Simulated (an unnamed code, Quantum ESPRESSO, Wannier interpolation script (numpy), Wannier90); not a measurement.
# ZrH: intrinsic spin Hall effect, part 3 of 3

Wanted: a Wannier model of ZrH with spin–orbit coupling and its spin Hall conductivity.

Quantum ESPRESSO and Wannier90; PBE, plane waves, spinors with spin–orbit coupling; Wannier interpolation.

So far. Step 8 (Interpolation on dense meshes): The model follows the run's bands within 1.5 eV of the Fermi energy to 5.5 meV r.m.s. and 27 meV at worst, inside the 50 and 400 meV that were set as limits. Step 8 (Interpolation on dense meshes): On the meshes from coarse to fine the spin Hall component z:xy at 300 K reads -60, -62 and -60 (hbar/e) S/cm. The last step changes it by about 2 %, so at the Fermi energy the sum has settled for this model.

**9. Spin Hall conductivity by postw90**

Level of this step: PBE plane-wave DFT on spinors with spin-orbit coupling, PseudoDojo norm-conserving fully relativistic potentials; Wannier interpolation, rigid bands, intrinsic parts (Wannier90).

postw90 gives one component by its own formula, as a check of size and sign.

Input file w.win:

```
(the same file with)
berry = true
berry_task = shc
shc_method = qiao
berry_kmesh = 24 24 24
shc_alpha = 1
shc_beta = 2
shc_gamma = 3
kubo_adpt_smr = false
kubo_smr_fixed_en_width = 0.1
fermi_energy_min = 11.1695
fermi_energy_max = 13.1695
fermi_energy_step = 0.1
```

Started as:

```sh
$ OMP_NUM_THREADS=1 mpirun -n 2 postw90.x w > shc.out
```

The program printed:

```text
[excerpt: banners, tables of k-points and intermediate centres left out]
                                    SYSTEM
                                    ------
                              Lattice Vectors (Ang)
                    a_1    -1.643908   1.643908   2.504399
                    a_2     1.643908  -1.643908   2.504399
                    a_3     1.643908   1.643908  -2.504399
                   Unit Cell Volume:      27.07189  (Ang^3)
                        Reciprocal-Space Vectors (Ang^-1)
                    b_1    -0.000000   1.911051   1.254430
                    b_2     1.911051  -0.000000   1.254430
                    b_3     1.911051   1.911051  -0.000000
 *----------------------------------------------------------------------------*
 |   Site       Fractional Coordinate          Cartesian Coordinate (Ang)     |
 +----------------------------------------------------------------------------+
 | zr   1   0.00000   0.00000   0.00000   |    0.00000   0.00000   0.00000    |
 | h    1   0.75000   0.25000   0.50000   |    0.00000   1.64391   1.25220    |
 *----------------------------------------------------------------------------*
 *-------------------------------- POSTW90 -----------------------------------*
 |  Number of Wannier Functions               :                20             |
 |  Number of electrons per state             :                 1             |
 |  Scissor shift applied to conduction bands :             0.000             |
 |  Number of valence bands                   :       not defined             |
 |  Fermi energy     :      21 steps from   11.169 to   13.169 eV             |
 |  Output verbosity (1=low, 5=high)          :                 1             |
 |  Timing Level (1=low, 5=high)              :                 1             |
[... cut ...]
 +----------------------------------------------------------------------------+
 | Completeness relation is fully satisfied [Eq. (B1), PRB 56, 12847 (1997)]  |
 +----------------------------------------------------------------------------+
 |                  b_k Vectors (Ang^-1) and Weights (Ang^2)                  |
 |                  ----------------------------------------                  |
 |            No.         b_k(x)      b_k(y)      b_k(z)        w_b           |
 |            ---        --------------------------------     --------        |
 +----------------------------------------------------------------------------+
 |                           b_k Directions (Ang^-1)                          |
 |                           -----------------------                          |
 |            No.           x           y           z                         |
 |            ---        --------------------------------                     |
 +----------------------------------------------------------------------------+
 Reading restart information from file w.chk :
 written on   at 22:33:13 ... done
 Reading overlaps from w.mmn in get_AA_R
 Reading spin matrices from w.spn in get_SS_R : Created
 Reading spin matrices from w.spn in get_SHC_R : Created
 Reading overlaps from w.mmn in get_SHC_R
 Properties calculated in module  b e r r y
   * Spin Hall Conductivity
     Qiao's SHC (Phys.Rev.B 98.214402)
     Fermi energy scan
 Calculation started
   k-points       wall      diff
 Interpolation grid: 24 24 24
 Using fixed smearing
       fixed smearing width    0.100 eV
 Output data files related to Spin Hall conductivity:
   * w-shc-fermiscan.dat
 All done: postw90 exiting
```

T = 0 K, mesh [24, 24, 24]. Spin Hall conductivity, z:xy against shift of the Fermi energy, zero at the Fermi energy typed for the model:

| shift of the Fermi energy (eV) | spin Hall conductivity, z:xy ((hbar/e) S/cm) |
| --- | --- |
| -1.000 | 57.2 |
| -0.900 | 91 |
| -0.800 | 65.9 |
| -0.700 | 24.8 |
| -0.600 | -3.1 |
| -0.500 | -13.9 |
| -0.400 | -12 |
| -0.300 | -23.3 |
| -0.200 | -28 |
| -0.100 | -32.2 |
| 0.000 | -41.9 |
| 0.100 | -55.5 |
| 0.200 | -79.7 |
| 0.300 | -108 |
| 0.400 | -204 |
| 0.500 | -299 |
| 0.600 | -402 |
| 0.700 | -409 |
| 0.800 | -458 |
| 0.900 | -455 |
| 1.000 | -316 |

The scan is centred on the Fermi energy typed for the model. At zero temperature and on this coarse mesh it is a rough check: at zero shift it gives -41.9, and the dense sum at 300 K gave -60.4 for this component. The two also damp close pairs of states differently (0.1 and 0.02 eV), which matters where spin–orbit splittings are that small.

**10. A check by hand**

The volume an atom is 13.54 Å³, and its cube root, d = 2.38 Å, serves as a length scale. One conductance quantum over that length gives (e²/h)/d = 3.874×10⁻⁵ S / 2.38×10⁻⁸ cm = 1628 S/cm. The computed -60 (ħ/e) × S/cm is -0.04 of that. For a sample with a resistivity of 50 μΩ cm (σ = 2×10⁴ S/cm, a value assumed for the example) the spin Hall angle, θ = (2e/ħ) σ_s/σ, would be 2 × -60/20000 = -0.6 %; authors who leave out the factor 2 quote half of that.

**11. Summary of results**

- spin Hall conductivity z:xy (spin:current,field) at 300 K: -60 (hbar/e) S/cm
- orbital Hall conductivity z:xy at 300 K, atom-centred L of all projected shells: 3116 (hbar/e) S/cm
- Wannier functions: 20, miss along the path 5.5 meV r.m.s. near the Fermi energy

What this shows: The spin Hall conductivity z:xy is -60 (hbar/e) S/cm, a small value. Within ±1.0 eV this spin Hall component is largest in size, about -622, with the Fermi energy shifted by 0.85 eV, and it changes sign in that range; away from zero shift the mesh wasn't checked. The curvature on the map reaches about 19 Å². Only the intrinsic part is computed; wherever there are carriers, scattering adds side-jump and skew parts of either sign. The cell comes from a database of computed structures and need not be a phase that has been made.

[Logs and program files are shortened in this print: banners, set-up blocks, solver, clock and traceback lines can be left out without a mark of their own.]

[Logs are printed without paths, hosts, clocks, repeated set-up lines and the standing remarks that a program may print on its own settings, such as how far it seeks lower states.]

[Hosts, paths, dates, database ids (printed as entryN), source tags and the programs' standing remarks are cut or masked in the printed files.]

[Where a cell is said to come from a database of computed structures, the database is the Materials Project.]

[Lattice constants of own cells that a recipe calls measured were typed without a cited source.]

[This study's Quantum ESPRESSO runs used version 7.5.]
